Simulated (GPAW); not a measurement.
# A GW chain in GPAW: BaO (Fm-3m), part 2 of 2

Wanted: ground state, empty states, screening and self-energy for BaO (Fm-3m).

GPAW 26.7.0; PBE and many-body steps on it, plane waves. Known limits of the many-body steps: not at the basis limit; no spin-orbit coupling; coarse k mesh.

So far. Step 3 (Bands along the symmetry lines): The gap is 1.921 eV, as in the run before at this level. Step 4 (Empty states on the mesh, 4×4×4 mesh, 141 bands): On this mesh the gap is 1.921 eV.

The database entry behind the starting cell differs from later determinations by our own check (about 0.7 % short), so it need not match the best structure at ambient conditions.

**5. Screening and self-energy, 4×4×4 mesh, 131 bands, screening to 125 eV**

Now the one-shot GW correction: screening in the RPA, then the self-energy of the levels asked for.

This step: G0W0 on PBE, plane waves, PAW.

Contents of run.py:

```python
import json
import numpy as np
from gpaw.mpi import world
from gpaw.response.g0w0 import G0W0

gw = G0W0('full.gpw',
    filename='gw',
    kpts=[0, 5],
    bands=(6, 10),
    ecut=125,
    nbands=131,
    integrate_gamma='WS',
    ppa=True)
gw.calculate()
res = {mode: {k: v for k, v in r.items() if k != 'sigma_eskwn'}
       for mode, r in gw.all_results.items()}

if world.rank == 0:
    with open('result.json', 'w') as f:
        json.dump(res, f, default=lambda x: x.tolist())
```

Started as:

```
$ mpirun -n 4 gpaw python run.py
```

Numbers of over 12 decimals in the logs are rounded to 6 here.

The program printed:

```text
Using integrator: PointIntegrator
FrequencyGridDescriptor(from 0.000+0.000j to 0.000+27.211j eV, 2 points)
Nonperiodic BCs:  [False False False]
Using integrator: PointIntegrator
FrequencyGridDescriptor(from 0.000+0.000j to 0.000+27.211j eV, 2 points)
Nonperiodic BCs:  [False False False]
  ___  _ _ _
 |   || | | |
 | | || | | |
 |__ ||_____|
 |___|

BZ k-points: Symmetries present (total): 48

  [... matrices ...]
64 k-points: 4 x 4 x 4 Monkhorst-Pack grid + [1/8,1/8,1/8]
8 k-points in the irreducible part of the Brillouin zone
       k-points in crystal coordinates                weights
   0:     0.00000000    0.00000000    0.00000000          1/64
   1:     0.25000000    0.25000000    0.00000000          6/64
   2:     0.25000000    0.25000000    0.25000000          8/64
   3:     0.50000000    0.25000000   -0.25000000          6/64
   4:     0.50000000    0.25000000    0.25000000         12/64
   5:     0.50000000    0.50000000    0.00000000          3/64
   6:     0.50000000    0.50000000    0.25000000         24/64
   7:     0.50000000    0.50000000    0.50000000          4/64

Distributing spins, k-points and bands (1 x 2 x 4) over 4 processes
Number of blocks: 1

Quasi particle states:
k-points (IBZ indices): [0, 5]
Band range: (6, 10)
  [... matrices ...]
Computational parameters:
Plane wave cut-off: 125 eV
Number of bands: 131
Coulomb cutoff: None
Broadening: 0.1 eV

fxc modes: GW
Kernel: RPA
Using Godby-Needs plasmon-pole approximation:
  Fitting energy: i*E0, E0 = 1.000 Hartree
Summing all q:

Calculating screened Coulomb potential
No Coulomb truncation
FrequencyGridDescriptor(from 0.000+0.000j to 0.000+27.211j eV, 2 points)
Removing empty qpoint cache files...

Calculating chi0 body with:
    Ground state adapter containing:
    Number of spins: 1
    Number of kpoints: 64
    Number of irreducible kpoints: 8
    Number of completely occupied states: 8
    Number of partially occupied states: 8
    Occupied states memory: 1.6875 M / cpu

    Linear response parametrization:
    q_c: [0.0, 0.0, 0.0]
    Number of frequency points: 2
    Planewave cutoff: 125.0
    Number of bands: 131
    Number of planewaves: 137
    Broadening (eta): 1e-06
    comm.size: 4
    kncomm.size: 4
    blockcomm.size: 1

    Memory estimate of potentially large arrays:
        chi0_wGG: 0.572784 M / cpu
Integrating chi0 body.

Symmetries of q_c:
    Direct symmetries (Uq -> q): 48
    Indirect symmetries (TUq -> q): 0
In total 48 allowed symmetries.

  [... matrices ...]
8 groups of equivalent kpoints. 87.5% reduction.

Integral kind: response function
Integrating chi0 head and wings.

Symmetries of q_c:
    Direct symmetries (Uq -> q): 48
    Indirect symmetries (TUq -> q): 0
In total 48 allowed symmetries.

  [... matrices ...]
8 groups of equivalent kpoints. 87.5% reduction.

Integral kind: response function wings

Calculating chi0 body with:
    Ground state adapter containing:
    Number of spins: 1
    Number of kpoints: 64
    Number of irreducible kpoints: 8
    Number of completely occupied states: 8
    Number of partially occupied states: 8
    Occupied states memory: 1.6875 M / cpu

    Linear response parametrization:
[... the further q-points ...]

Results:
f:      Occupation numbers
eps:     KS-eigenvalues [eV]
vxc:     KS vxc [eV]
exx:     Exact exchange [eV]
sigma:   Self-energies [eV]
dsigma:  Self-energy derivatives
Z:       Renormalization factors
qp:      QP-energies [eV]

k-point 0 (0): (0.000, 0.000, 0.000)                GW
band       f     eps     vxc     exx   sigma  dsigma       Z      qp
                                                                   GW
   6   1.000   6.953 -19.347 -24.478   4.256  -0.318   0.759   6.290
   7   1.000   6.953 -19.347 -24.478   4.256  -0.318   0.759   6.290
   8   0.000  11.041 -11.006  -6.686  -3.814  -0.182   0.846  11.468
   9   0.000  12.069 -11.272  -6.271  -4.099  -0.183   0.846  12.832

k-point 1 (5): (0.500, 0.500, 0.000)                GW
band       f     eps     vxc     exx   sigma  dsigma       Z      qp
                                                                   GW
   6   1.000   7.178 -19.801 -24.765   4.132  -0.311   0.763   6.543
   7   1.000   7.385 -20.198 -24.989   3.975  -0.302   0.768   6.758
   8   0.000   9.306  -9.633  -5.387  -3.760  -0.176   0.850   9.719
   9   0.000  13.458 -13.593  -8.478  -4.002  -0.188   0.842  14.395
```

Wall time 30 s (4 MPI ranks of Intel Xeon Platinum 8375C at 2.90GHz (Ice Lake), shared host); peak memory 1.2 GiB.

This step gave:

* G0W0 gap on the points computed: 2.961 eV
* least direct G0W0 gap on the computed points: 2.961 eV
* Z at the valence top: 0.7683
* Z at the conduction bottom: 0.8504
* starting gap on the mesh: 1.921 eV
* k of the valence top: 0.5, 0.5, 0
* k of the conduction bottom: 0.5, 0.5, 0

The gap on the mesh goes from 1.92 eV to 2.96 eV, a correction of +1.04 eV.

Limits: finite bands, cutoff and mesh; no spin-orbit coupling; coarse k mesh. v1 is the top filled band, c1 the lowest empty one. The levels before and after the correction (eV, zero at the valence-band top of each column):

```
           conduction bottom  valence top
Kohn-Sham               1.92         0.00
     G0W0               2.96         0.00
```

```
                    level  energy (eV)
Kohn-Sham  (0.5 0.5 0) v2       -0.207
Kohn-Sham  (0.5 0.5 0) v1        0.000
Kohn-Sham  (0.5 0.5 0) c1        1.921
Kohn-Sham  (0.5 0.5 0) c2        6.073
     G0W0  (0.5 0.5 0) v2       -0.215
     G0W0  (0.5 0.5 0) v1        0.000
     G0W0  (0.5 0.5 0) c1        2.961
     G0W0  (0.5 0.5 0) c2        7.636
```

**6. Where the time went**

Times are wall times on 4 MPI ranks of Intel Xeon Platinum 8375C at 2.90GHz (Ice Lake), shared host, good to a factor of about two.

```
                          step   time  share  memory (GiB)
                  ground state    7 s   14 %          0.67
bands along the symmetry lines  6.6 s   13 %          0.71
      empty states on the mesh  7.9 s   16 %           1.1
     screening and self-energy   30 s   58 %           1.2
```

**7. What came out**

* PBE gap: 1.92 eV, direct
* G0W0 gap on the mesh: 2.96 eV
* GW settings: 4×4×4 mesh, 131 bands, screening to 125 eV, Godby-Needs plasmon pole
* known limits: not at the basis limit; no spin-orbit coupling; coarse k mesh

**Reading.** G0W0 moves the gap on the mesh from 1.92 eV to 2.96 eV (+1.04 eV), with Z of 0.77 and 0.85 at the edges. Only 2 of the mesh's irreducible points were corrected, so a valley elsewhere could overtake. The dearest step here is «screening and self-energy». Bands and cutoff are finite, so the gap is not at the basis limit. The miss can reach some tenths of an eV and take either sign; the mesh is an error of its own. These stock PAW sets were not made for GW. In the G0W0 run levels were corrected at 2 k points alone, so a gap called «on the mesh» is the least over those, and an edge elsewhere would be missed. The 4×4×4 mesh is coarse for this cell, which bears on the long-range parts of exchange and screening. The many-body steps are scalar-relativistic: spin-orbit coupling is not in them.

[Paths, hosts, dates, memory and timing lines, banners, echoed tables and standing remarks are left out of the program output.]

[Logs are printed without paths, hosts, clocks, repeated set-up lines and the standing remarks that a program may print on its own settings, such as how far it seeks lower states.]

[Runs of the session that timed out or met a known fault of the program may be left out.]

[Hosts, paths, dates, database ids (printed as entryN), source tags and the programs' standing remarks are cut or masked in the printed files.]
